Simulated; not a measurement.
# B_i (void) (+2) in a 72-atom cell of AlN (P6_3mc)

Aim: the structure, spin and electronic states of B_i (void) in AlN (P6_3mc) with charge +2. The model is a cell of 72 host atoms with 1 B put in.

Program: an electronic-structure code. Level of theory: plane-wave PAW DFT, r2SCAN; relaxation and single points of a defect supercell at fixed charge in a uniform background. Results are calculated unless marked as measured.

### Step 1. Starting point

The cell holds 73 atoms: 36 Al, 36 N and 1 B. Cell: a = 9.320 Å, b = 9.320 Å, c = 9.956 Å, α = 90.0°, β = 90.0°, γ = 120.0°. It derives from AlN (space group P6_3mc). Nearest the centre at fractional (0.667, 0.667, 0.345): B73 at 0.00 Å, Al65 at 2.03 Å, N67 at 2.03 Å, Al41 at 2.03 Å, N43 at 2.03 Å, N35 at 2.03 Å, Al33 at 2.03 Å, Al66 at 2.36 Å. The cell carries charge +2.

As a file:

```xyz
73
Lattice="9.3196 0.0000 0.0000 -4.6598 8.0710 0.0000 0.0000 0.0000 9.9565" Properties=species:S:1:pos:R:3 pbc="T T T"
Al    1.5533    0.8968    2.4852
Al    0.0000    1.7936    4.9743
N     1.5533    0.8968    4.3848
N     0.0000    1.7936    1.8957
Al    1.5533    0.8968    7.4634
Al    0.0000    1.7936    9.9525
N     1.5533    0.8968    9.3631
N     0.0000    1.7936    6.8739
Al    0.0000    3.5871    2.4852
Al   -1.5533    4.4839    4.9743
N     0.0000    3.5871    4.3848
N    -1.5533    4.4839    1.8957
Al    0.0000    3.5871    7.4634
Al   -1.5533    4.4839    9.9525
N     0.0000    3.5871    9.3631
N    -1.5533    4.4839    6.8739
Al   -1.5533    6.2774    2.4852
Al   -3.1065    7.1742    4.9743
N    -1.5533    6.2774    4.3848
N    -3.1065    7.1742    1.8957
Al   -1.5533    6.2774    7.4634
Al   -3.1065    7.1742    9.9525
N    -1.5533    6.2774    9.3631
N    -3.1065    7.1742    6.8739
Al    4.6598    0.8968    2.4852
Al    3.1065    1.7936    4.9743
N     4.6598    0.8968    4.3848
N     3.1065    1.7936    1.8957
Al    4.6598    0.8968    7.4634
Al    3.1065    1.7936    9.9525
N     4.6598    0.8968    9.3631
N     3.1065    1.7936    6.8739
Al    3.1065    3.5871    2.4852
Al    1.5533    4.4839    4.9743
N     3.1065    3.5871    4.3848
N     1.5533    4.4839    1.8957
Al    3.1065    3.5871    7.4634
Al    1.5533    4.4839    9.9525
N     3.1065    3.5871    9.3631
N     1.5533    4.4839    6.8739
Al    1.5533    6.2774    2.4852
Al    0.0000    7.1742    4.9743
N     1.5533    6.2774    4.3848
N     0.0000    7.1742    1.8957
Al    1.5533    6.2774    7.4634
Al    0.0000    7.1742    9.9525
N     1.5533    6.2774    9.3631
N     0.0000    7.1742    6.8739
Al    7.7663    0.8968    2.4852
Al    6.2130    1.7936    4.9743
N     7.7663    0.8968    4.3848
N     6.2130    1.7936    1.8957
Al    7.7663    0.8968    7.4634
Al    6.2130    1.7936    9.9525
N     7.7663    0.8968    9.3631
N     6.2130    1.7936    6.8739
Al    6.2130    3.5871    2.4852
Al    4.6598    4.4839    4.9743
N     6.2130    3.5871    4.3848
N     4.6598    4.4839    1.8957
Al    6.2130    3.5871    7.4634
Al    4.6598    4.4839    9.9525
N     6.2130    3.5871    9.3631
N     4.6598    4.4839    6.8739
Al    4.6598    6.2774    2.4852
Al    3.1065    7.1742    4.9743
N     4.6598    6.2774    4.3848
N     3.1065    7.1742    1.8957
Al    4.6598    6.2774    7.4634
Al    3.1065    7.1742    9.9525
N     4.6598    6.2774    9.3631
N     3.1065    7.1742    6.8739
B     3.1065    5.3807    3.4350
```

Screening for the image-charge correction: ε∞ = (4.49, 4.49, 4.72), ε0 = (8.15, 8.15, 9.65), computed on the host (DFPT, PBEsol, on the r2SCAN cell), and a cell off the functional's own equilibrium shifts the ionic part.

The cell's shortest repeat is 9.3 Å.

The run is spin-polarised, with the moment locked to 1 μB.

### Step 2. Relaxation, r2SCAN

Each atom starts 0.05 Å or so off its site in a random direction: a symmetric start keeps its symmetry, and would miss off-centre moves and Jahn–Teller distortions. Forces are taken at one point at (¼, ¼, ¼). The cell holds 2 electrons fewer than the neutral one, with a uniform background that keeps it neutral on the whole. The electron count is odd, so at least one spin is unpaired; this run locks the moment at 1 μB.

Input file qp2_M1.relax/input.yaml:

```yaml
crystal:
  lattice:
    - [3.10652185, 3.0e-08, 0.0]
    - [-1.55326095, 2.69032682, 0.0]
    - [0.0, 0.0, 4.97823886]
  atoms:
    - { symbol: Al, position: [0.66666667, 0.33333333, 0.49920333] }
    - { symbol: Al, position: [0.33333333, 0.66666667, 0.99920333] }
    - { symbol: "N", position: [0.66666667, 0.33333333, 0.88079667] }
    - { symbol: "N", position: [0.33333333, 0.66666667, 0.38079667] }
  supercell: [3, 3, 2]
  defects:
    - { interstitial: { symbol: B, position: [0.666667, 0.666667, 0.345] } }
total_charge: 2
basis:
  ecutwfc: 500
  xc_grid: 2
hamiltonian:
  xc: r2scan
  pseudopotentials: { kind: paw, paw: { folder: soft_1 } }
kpoints:
  mp_grid: { grid: [1, 1, 1], shift: [0.25, 0.25, 0.25] }
magnetization:
  spin_polarized: true
  initial_magnetization: 1
  spin_locking: { lock_magnetization: hard }
scf:
  occupations: { method: fixed }
  max_iter: 60
output:
  forces: true
  charged_corrections: { epsilon: [4.49, 4.49, 4.72], static_epsilon: [8.15, 8.15, 9.65] }
relax:
  f_tol: 0.02
  max_steps: 80
  random_displacement: { amplitude: 0.05, seed: 1225 }
checkpoint:
  write: "../qp2_M1.relax.run"
  compress: false
  write_wavefunctions: true
  write_every: 100000
```

On the command line:

```sh
$ dft run input.yaml --threads 4 --pin off --max-ram 7536MiB --backend cpu --events-out ev --progress --plain --runs-dir out
```

Numbers of over 12 decimals in the logs are rounded to 6 here.

Log:

```text
[... repeated set-up lines and file paths are left out, and long positions are rounded to six places ...]
Warning: This run holds its total moment fixed (magnetization.spin_locking.lock_magnetization: hard) and mixes its density by anderson or broyden (scf.mixing.algorithm, typed or taken by auto). [...]
Engine: dft, aarch64-unknown-linux-gnu
Pseudopotentials: kind: paw
Pseudopotential: Al, paw, valence charge 3, recommended cutoff 500 eV (meta_gga), soft_1/Al.paw
Pseudopotential: N, paw, valence charge 5, recommended cutoff 500 eV (meta_gga), soft_1/N.paw
Pseudopotential: B, paw, valence charge 3, recommended cutoff 500 eV (meta_gga), soft_1/B.paw
Functional definition: r2SCAN
  parameter k0 = 0.174
  parameter k1 = 0.065
  parameter a1 = 4.9479
  exchange = r2scan_x(k0 = k0, k1 = k1, a1 = a1)
  correlation = r2scan_c
Crystal: 73 atoms, lattice volume = 748.907 Å³
Basis set: ecut = 500 eV, 18913 PW (Γ), exchange–correlation on 144×144×150 points (8 copies of the dense FFT grid, shifted against one another)
Bands: 218, of which v1, the nominal top of the filled ones, is band 145 counted from 1 (144 counted from 0)
Symmetry: 1 space group operations
k-points: 1
Non-local potential: Al, projectors of the file, l = 0: 2, l = 1: 2, l = 2: 1
Non-local potential: N, projectors of the file, l = 0: 2, l = 1: 2, l = 2: 1
Non-local potential: B, projectors of the file, l = 0: 2, l = 1: 2, l = 2: 1
PAW form: soft (Blöchl's): semilocal exchange-correlation on the pseudo side does not see the compensation charge
PAW frozen core: Al, regenerated for the run's functional (the file was generated under x = pbe(κ = 0.804, μ = 0.219515), c = pbe(β = 0.066725))
PAW frozen core: N, regenerated for the run's functional (the file was generated under x = pbe(κ = 0.804, μ = 0.219515), c = pbe(β = 0.066725))
PAW frozen core: B, regenerated for the run's functional (the file was generated under x = pbe(κ = 0.804, μ = 0.219515), c = pbe(β = 0.066725))
PAW one-centre angular grid: Al, 302 points (default); XC on 160 Gauss nodes
PAW one-centre angular grid: N, 302 points (default); XC on 160 Gauss nodes
PAW one-centre angular grid: B, 302 points (default); XC on 223 of its mesh's 2233 points in the sphere
Initial density: superposition of atomic densities (chi_scale 0.1, normalization cell, long waves kept (reshape's long-wave potential 0.04 eV rms))
Starting moments: Σ|m| = 1 μB on 73 of 73 sites
Initial wavefunctions: pseudopotential atomic-orbital guess
Functional: x = r2scan, c = r2scan; τ floored in thin density (d = 2e-4 eV/Å³)
SCF iter   1: F=—  HF=-33631.967467 eV  |F-HF|=—  |Δ(HF+E_count)|=         —  Δρ=7.07e-2 (↑7.06e-2 ↓7.07e-2)  dr2=1.84e2  dr2_τ=5.05e0  dr2_m=1.40e-1  M=1.000 μB ∫|m|=1.011 μB  β_m=1.20  ethr=3.10e-3  ⟨swp⟩=6.0  Hψ=1492  notcnv=0  defer=142
preconditioner: auto → Resta (q_TF=auto, 2.328 Å⁻¹)  ε∞=3.3  [insulator: Δε(μ)=2.274 eV  Ē_g=15.169 eV  n_scr=156 (ndim 8)  ℏωp=23.1 eV  f_vac=0.000  ε∞_Penn≈3.3]
spin=Collinear: Resta preconditioning applied to the charge; magnetization (m = ρ↑ − ρ↓) channel mixes plain (no charge-response kernel on spin).
SCF iter   2: F=—  HF=-33594.477444 eV  |F-HF|=—  |Δ(HF+E_count)|=    3.75e1  Δρ=3.59e-2 (↑3.59e-2 ↓3.57e-2)  dr2=4.82e1  dr2_τ=4.25e-1  dr2_m=3.17e-3  M=1.000 μB ∫|m|=1.120 μB  β_m=1.20  ethr=3.10e-3  ⟨swp⟩=3.0  Hψ=754  notcnv=0  defer=142  κ⁻¹=1.0e0(r=1)
SCF iter   3: F=—  HF=-33589.359219 eV  |F-HF|=—  |Δ(HF+E_count)|=    5.12e0  Δρ=1.79e-2 (↑1.79e-2 ↓1.79e-2)  dr2=6.22e0  dr2_τ=6.15e-2  dr2_m=1.91e-3  M=1.000 μB ∫|m|=1.158 μB  β_m=1.20  ethr=3.10e-3  ⟨swp⟩=2.0  Hψ=750  notcnv=0  defer=140  κ⁻¹=5.8e-2(r=2)
SCF iter   4: F=—  HF=-33589.939474 eV  |F-HF|=—  |Δ(HF+E_count)|=   5.80e-1  Δρ=1.19e-2 (↑1.19e-2 ↓1.19e-2)  dr2=2.25e0  dr2_τ=3.06e-2  dr2_m=4.01e-4  M=1.000 μB ∫|m|=1.148 μB  β_m=1.20  ethr=2.15e-3  ⟨swp⟩=2.0  Hψ=456  notcnv=0  defer=143  κ⁻¹=6.5e-3(r=3)
SCF iter   5: F=—  HF=-33590.105722 eV  |F-HF|=—  |Δ(HF+E_count)|=   1.66e-1  Δρ=1.71e-3 (↑1.59e-3 ↓1.71e-3)  dr2=6.51e-2  dr2_τ=1.10e-3  dr2_m=6.14e-4  M=1.000 μB ∫|m|=1.132 μB  β_m=1.20  ethr=7.77e-4  ⟨swp⟩=2.5  Hψ=523  notcnv=0  defer=142  κ⁻¹=1.0e-4(r=4)
SCF iter   6: F=—  HF=-33590.107015 eV  |F-HF|=—  |Δ(HF+E_count)|=   1.29e-3  Δρ=7.89e-4 (↑7.89e-4 ↓7.39e-4)  dr2=1.19e-2  dr2_τ=2.02e-4  dr2_m=3.16e-4  M=1.000 μB ∫|m|=1.134 μB  β_m=1.20  ethr=2.25e-5  ⟨swp⟩=3.0  Hψ=635  notcnv=0  defer=143  κ⁻¹=6.6e-5(r=5)
SCF iter   7: F=—  HF=-33590.109741 eV  |F-HF|=—  |Δ(HF+E_count)|=   2.73e-3  Δρ=4.03e-4 (↑4.00e-4 ↓4.03e-4)  dr2=2.59e-3  dr2_τ=4.31e-5  dr2_m=2.78e-5  M=1.000 μB ∫|m|=1.133 μB  β_m=1.20  ethr=4.13e-6  ⟨swp⟩=2.5  Hψ=523  notcnv=0  defer=143  κ⁻¹=1.5e-5(r=6)
SCF iter   8: F=—  HF=-33590.109629 eV  |F-HF|=—  |Δ(HF+E_count)|=   1.12e-4  Δρ=2.41e-4 (↑2.41e-4 ↓2.41e-4)  dr2=9.58e-4  dr2_τ=1.59e-5  dr2_m=4.10e-6  M=1.000 μB ∫|m|=1.133 μB  β_m=1.20  ethr=8.95e-7  ⟨swp⟩=2.0  Hψ=591  notcnv=0  defer=143  κ⁻¹=4.0e-6(r=7)
SCF iter   9: F=—  HF=-33590.109909 eV  |F-HF|=—  |Δ(HF+E_count)|=   2.80e-4  Δρ=5.93e-5 (↑5.56e-5 ↓5.93e-5)  dr2=8.96e-5  dr2_τ=2.12e-6  dr2_m=7.55e-7  M=1.000 μB ∫|m|=1.133 μB  β_m=1.20  ethr=3.32e-7  ⟨swp⟩=2.5  Hψ=568  notcnv=0  defer=143  κ⁻¹=2.4e-7(r=8)
SCF iter  10: F=—  HF=-33590.109904 eV  |F-HF|=—  |Δ(HF+E_count)|=   4.76e-6  Δρ=2.83e-5 (↑2.74e-5 ↓2.83e-5)  dr2=1.46e-5  dr2_τ=3.10e-7  dr2_m=1.22e-7  M=1.000 μB ∫|m|=1.133 μB  β_m=1.20  ethr=3.10e-8  ⟨swp⟩=2.0  Hψ=566  notcnv=0  defer=143  κ⁻¹=3.4e-7(r=8)
SCF iter  11: F=-33590.109899 eV  HF=-33590.109901 eV  |F-HF|=1.94e-6  |Δ(HF+E_count)|=   3.30e-6  Δρ=1.62e-5 (↑1.53e-5 ↓1.62e-5)  dr2=3.57e-6  dr2_τ=1.12e-7  dr2_m=3.68e-8  M=1.000 μB ∫|m|=1.133 μB  ethr=3.46e-9  ⟨swp⟩=3.0  Hψ=1019  notcnv=0
SCF 1 converged in 11 iterations: F = -33590.109899 eV  dr2 = 3.57e-6
  greatest PAW one-centre occupation: 0.811 electrons in one spin orbital (limit 2), on the N atom at site 66 (counted from 0), in its partial waves of l = 0
relax step   1: F+E_penalty+E_count = -33590.10989895 eV  Δ(F+E_penalty+E_count) = +0.000e0 eV  max|allowed force component| = 4.476e0 eV/Å  Δτ_max = 0.0000 Å  (11 SCF iters, dr2 threshold 1.00e-5 eV, accepted)
[... the SCF cycles and remarks between the steps are left out from here to the last step ...]
relax step   2: F+E_penalty+E_count = -33593.43571972 eV  Δ(F+E_penalty+E_count) = -3.326e0 eV  max|allowed force component| = 4.045e0 eV/Å  Δτ_max = 0.0906 Å  (8 SCF iters, dr2 threshold 1.00e-4 eV, accepted)
[...]
SCF iter   1: F=—  HF=-33596.795283 eV  |F-HF|=—  |Δ(HF+E_count)|=         —  Δρ=1.09e-4 (↑1.09e-4 ↓9.94e-5)  dr2=4.59e-4  dr2_τ=2.83e-4  dr2_m=2.92e-6  M=1.000 μB ∫|m|=1.120 μB  β_m=1.20  ethr=1.46e-6  ⟨swp⟩=4.0  Hψ=845  notcnv=0  defer=143
SCF iter   2: F=—  HF=-33596.795226 eV  |F-HF|=—  |Δ(HF+E_count)|=   5.67e-5  Δρ=7.35e-5 (↑7.35e-5 ↓7.27e-5)  dr2=2.11e-4  dr2_τ=5.08e-7  dr2_m=1.50e-7  M=1.000 μB ∫|m|=1.120 μB  β_m=1.20  ethr=1.59e-7  ⟨swp⟩=2.0  Hψ=637  notcnv=0  defer=138  κ⁻¹=1.0e0(r=1)
SCF iter   3: F=—  HF=-33596.795174 eV  |F-HF|=—  |Δ(HF+E_count)|=   5.21e-5  Δρ=3.47e-5 (↑3.47e-5 ↓3.45e-5)  dr2=3.86e-5  dr2_τ=1.55e-7  dr2_m=3.12e-8  M=1.000 μB ∫|m|=1.121 μB  β_m=1.20  ethr=7.31e-8  ⟨swp⟩=2.0  Hψ=503  notcnv=0  defer=138  κ⁻¹=1.8e-1(r=2)
SCF iter   4: F=—  HF=-33596.794652 eV  |F-HF|=—  |Δ(HF+E_count)|=   5.22e-4  Δρ=1.46e-5 (↑1.40e-5 ↓1.46e-5)  dr2=5.11e-6  dr2_τ=3.41e-8  dr2_m=9.20e-9  M=1.000 μB ∫|m|=1.121 μB  β_m=1.20  ethr=1.34e-8  ⟨swp⟩=2.0  Hψ=584  notcnv=0  defer=138  κ⁻¹=4.1e-3(r=3)
SCF iter   5: F=—  HF=-33596.794652 eV  |F-HF|=—  |Δ(HF+E_count)|=   5.82e-8  Δρ=5.89e-6 (↑5.89e-6 ↓5.57e-6)  dr2=6.95e-7  dr2_τ=5.59e-9  dr2_m=6.77e-9  M=1.000 μB ∫|m|=1.121 μB  β_m=1.20  ethr=1.77e-9  ⟨swp⟩=2.0  Hψ=584  notcnv=0  defer=138  κ⁻¹=4.8e-4(r=4)
SCF iter   6: F=—  HF=-33596.794652 eV  |F-HF|=—  |Δ(HF+E_count)|=   7.84e-8  Δρ=2.60e-6 (↑2.58e-6 ↓2.60e-6)  dr2=1.32e-7  dr2_τ=1.32e-9  dr2_m=2.90e-9  M=1.000 μB ∫|m|=1.121 μB  β_m=1.20  ethr=2.40e-10  ⟨swp⟩=2.0  Hψ=511  notcnv=0  defer=138  κ⁻¹=2.8e-4(r=5)
SCF iter   7: F=-33596.794652 eV  HF=-33596.794652 eV  |F-HF|=5.55e-9  |Δ(HF+E_count)|=   3.94e-8  Δρ=9.44e-7 (↑8.98e-7 ↓9.44e-7)  dr2=1.77e-8  dr2_τ=1.81e-10  dr2_m=2.38e-10  M=1.000 μB ∫|m|=1.121 μB  ethr=3.46e-11  ⟨swp⟩=3.0  Hψ=1022  notcnv=0
SCF 8 converged in 7 iterations: F = -33596.794652 eV  dr2 = 1.77e-8
relax step   8: F+E_penalty+E_count = -33596.79465199 eV  Δ(F+E_penalty+E_count) = -5.353e-4 eV  max|allowed force component| = 9.982e-3 eV/Å  Δτ_max = 0.0037 Å  (7 SCF iters, accepted)
NSCF: frozen V_eff on 1 k-points
the band table was solved once a step of the walk had ended and its energy, with any forces and stress, was formed, with the checks that follow a solve (2437 applications of the Hamiltonian). They found nothing against the state; [...]
iter 1 solved again at ethr=6.14e-12 eV; its pass at ethr=3.10e-3 eV (dr2=1.77e-8 eV) is discarded
SCF iter   1: F=—  HF=-33596.794652 eV  |F-HF|=—  |Δ(HF+E_count)|=         —  Δρ=9.45e-7 (↑8.99e-7 ↓9.45e-7)  dr2=1.78e-8  dr2_τ=1.81e-10  dr2_m=2.39e-10  M=1.000 μB ∫|m|=1.121 μB  β_m=1.20  ethr=6.14e-12  ⟨swp⟩=1.0  Hψ=1212  notcnv=0
SCF iter   2: F=-33596.794652 eV  HF=-33596.794652 eV  |F-HF|=3.84e-9  |Δ(HF+E_count)|=   4.38e-9  Δρ=6.72e-7 (↑6.72e-7 ↓6.69e-7)  dr2=9.50e-9  dr2_τ=8.18e-11  dr2_m=1.25e-11  M=1.000 μB ∫|m|=1.121 μB  ethr=6.14e-12  ⟨swp⟩=3.0  Hψ=735  notcnv=0
SCF 9 converged in 2 iterations: F = -33596.794652 eV  dr2 = 9.50e-9
NSCF: frozen V_eff on 1 k-points
the band table was solved once a step of the walk had ended and its energy, with any forces and stress, was formed, with the checks that follow a solve (1585 applications of the Hamiltonian). They found nothing against the state; [...]
SCF converged after 2 iterations
Stability not checked: this state was not tested for a lower state beside it, because the mixer in use, unlike msr1, does not test its closes by its own steps (another_mixer; see scf.mixing.algorithm and scf.lower_state_search)
Magnetization: 1.0000 μB (145.0000 up, 144.0000 down)
Absolute magnetization: 1.1243 μB (∫|ρ↑−ρ↓|, with the PAW one-centre terms)
Spin contamination: 0.0045 ħ² per cell (⟨S²⟩ above its minimum at these occupations)
Per-site moments (μB) at R_I (Å): [(-4.605916244658418e-5, 0.771332), (-1.957880310985823e-5, 0.775232), (-0.00051449, 0.777658), [... 70 left out ...]
Free energy (F): -33596.794652 eV
Harris-Foulkes:  -33596.794652 eV  (|F-HF|=3.84e-9)
Internal energy: -33596.794652 eV  (E = F + TS)
E sigma→0 (E₀):  -33596.794652 eV
Fermi energy:    9.017717 (↑ 9.017717, ↓ 6.801478) eV
--- Per-component energies (eV) ---
  E_band       = 422.059107
  E_kinetic    = 5708.081615
  E_local      = -7664.721855  (includes V_loc(G=0)·N_el)
  E_nonlocal   = 1573.565335
  E_hartree    = 2863.444596
  E_xc         = -3482.199046
  E_vxc        = -4263.158871  (∫ρ·V_xc dr)
  E_paw        = -21856.778984  (= ΣΔE_a)
  E_vpaw       = -886.118902  (= ΣTr[D̂ρ^β])
  E_aug_tail   = 0.000390  (compensation charges beyond the density's cutoff)
  E_vtau       = 227.521451  (kinetic-family band-sum trace: ∫τ·v_τ [+ j·A + Jᵃ·Aᵃ] dr)
  E_ewald      = -10734.940037
  E_core_change = -3.246667  (= ΣΔE_core)
  E_smearing   = -0.000000  (= −TS)
  E_closure    = -0.000000  (closes the sum)
  E_deformation_potential = 34.845791  (in the stress; not in F)
  Σ components = -33596.794652   (vs F -33596.794652, Δ=0.00e0)
--- Forces (eV/Å), atoms counted from 1 ---
  atom   1  Al    -0.00051550     0.00059430     0.00016882
  atom   2  Al    -0.00034586    -0.00193935    -0.00271233
  [... 30 atoms left out ...]
  atom  33  Al    -0.00206588     0.00083244    -0.00127877
  [... 1 atom left out ...]
  atom  35  N     -0.00069213     0.00137111    -0.00356814
  [... 5 atoms left out ...]
  atom  41  Al    -0.00165314     0.00358048     0.00437945
  [... 1 atom left out ...]
  atom  43  N      0.00999382    -0.00280792    -0.00617202
  [... 16 atoms left out ...]
  atom  60  N     -0.00157108    -0.00158698    -0.00197270
  [... 4 atoms left out ...]
  atom  65  Al    -0.00008111     0.00529581     0.00246902
  atom  66  Al    -0.00316903     0.00053365     0.00142972
  atom  67  N     -0.00544040     0.00062364    -0.00606560
  atom  68  N      0.00061135    -0.00227283    -0.00284099
  [... 4 atoms left out ...]
  atom  73  B     -0.00219861     0.00390477     0.00416857
  max |Σ_I F_I| component: 4.93e-2 eV/Å
--- Charged-cell corrections in eV (Makov–Payne, q = +2.000 e, ε = [8.150, 8.150, 9.650]) ---
  F (periodic)     = -33596.794652  (uncorrected; the corrections below are reported, never added to it)
  E_corr1          = +1.051110  (monopole, q²α_M/2ε̄L, of the cell on which ε is isotropic)
  F Makov-Payne    = -33595.743542  (F + E_corr1; no measured alignment; for a localised charge, not one spread in a band: unchecked)
  no potential alignment in this run, which stands beside a crystal: run the host's input off dft write-host-input, and read the two finished runs by dft place-levels (neither reads a slab, a wire or a sheet, whose cell leaves a vacuum)
--- Band table (eV) ---
  k-point 0 ↑: bands = ["-10.3739", "-8.7429", "-8.6464", "-8.3473", [... 210 left out ...] "17.9209", "17.9685", "18.1990", "18.2549"]
  k-point 0 ↓: bands = ["-10.2363", "-8.7050", "-8.5968", "-8.3254", [... 210 left out ...] "17.9468", "17.9967", "18.2288", "18.3052"]
--- Relaxed structure (8 steps of the walk, 8 accepted, 0 SCFs on fresh bases) ---
  F+E_penalty+E_count = -33596.79465199 eV   max|allowed force component| = 9.982e-3 eV/Å
  atoms:
    - { symbol: Al, position: [0.221329, 0.111231, 0.247294] }
    - { symbol: Al, position: [0.110067, 0.222489, 0.499772] }
    [... 30 atoms left out ...]
    - { symbol: Al, position: [0.557806, 0.449218, 0.237455] }
    [... 1 atom left out ...]
    - { symbol: N, position: [0.569271, 0.472300, 0.438198] }
    [... 5 atoms left out ...]
    - { symbol: Al, position: [0.557842, 0.774636, 0.237290] }
    [... 1 atom left out ...]
    - { symbol: N, position: [0.568901, 0.763567, 0.438122] }
    [... 16 atoms left out ...]
    - { symbol: N, position: [0.779894, 0.552714, 0.184849] }
    [... 4 atoms left out ...]
    - { symbol: Al, position: [0.883297, 0.774751, 0.237456] }
    - { symbol: Al, position: [0.787029, 0.907275, 0.512774] }
    - { symbol: N, position: [0.860239, 0.763287, 0.438255] }
    - { symbol: N, position: [0.779999, 0.893127, 0.184659] }
    [... 4 atoms left out ...]
    - { symbol: B, position: [0.665982, 0.666525, 0.401135] }
```

Elapsed: 3.9 min, on 4 threads of Arm Neoverse V1, shared host; peak memory 2.7 GiB.

Step by step:

| step | energy less that of the first step (eV) | largest force component (eV/Å) |
| --- | --- | --- |
| 1 | 0.0000 | 4.4757 |
| 2 | -3.3258 | 4.0450 |
| 3 | -5.6453 | 3.3740 |
| 4 | -6.5325 | 1.3297 |
| 5 | -6.6690 | 0.3407 |
| 6 | -6.6815 | 0.1123 |
| 7 | -6.6842 | 0.0510 |
| 8 | -6.6848 | 0.0100 |

The atoms that moved most (Å, from the sites as typed, ahead of the random displacement, the mean shift of all atoms taken out):

| atom | dx | dy | dz | length |
| --- | --- | --- | --- | --- |
| B73 | -0.004 | 0.002 | 0.556 | 0.556 |
| N67 | -0.198 | -0.113 | -0.024 | 0.230 |
| N35 | -0.001 | 0.228 | -0.025 | 0.230 |
| N43 | 0.192 | -0.111 | -0.025 | 0.223 |
| Al34 | -0.131 | -0.078 | 0.128 | 0.199 |
| Al66 | 0.002 | 0.152 | 0.128 | 0.199 |
| Al58 | 0.128 | -0.074 | 0.126 | 0.194 |
| Al41 | 0.037 | -0.022 | -0.125 | 0.133 |

The largest force component ends at 0.0100 eV/Å, within the tolerance of 0.02 eV/Å. The energy fell by 6.68 eV, counted from the randomly displaced start.

Neighbours of B73 at the end:

| atom | distance (Å) |
| --- | --- |
| N43 | 1.609 |
| N35 | 1.610 |
| N67 | 1.611 |
| Al34 | 2.238 |
| Al66 | 2.239 |
| Al58 | 2.240 |
| Al41 | 2.389 |
| Al33 | 2.394 |
| Al65 | 2.394 |

Among the atoms that came to bonding distance: N35–B73 1.61 Å (from 2.03); N43–B73 1.61 Å (from 2.03); N67–B73 1.61 Å (from 2.03).

(Continued in part 2 of 2.)

[Logs are printed without paths, hosts, clocks, repeated set-up lines and the standing remarks that a program may print on its own settings, such as how far it seeks lower states.]

[Hosts, paths, dates, database ids (printed as entryN), source tags and the programs' standing remarks are cut or masked in the printed files.]

[A defect's name tells the site on which it was built; relaxed atoms can leave that site.]

[For some hosts the program warned that the k-mesh of the response run may be too coarse for force constants and the static dielectric constant; such warnings are not shown here.]
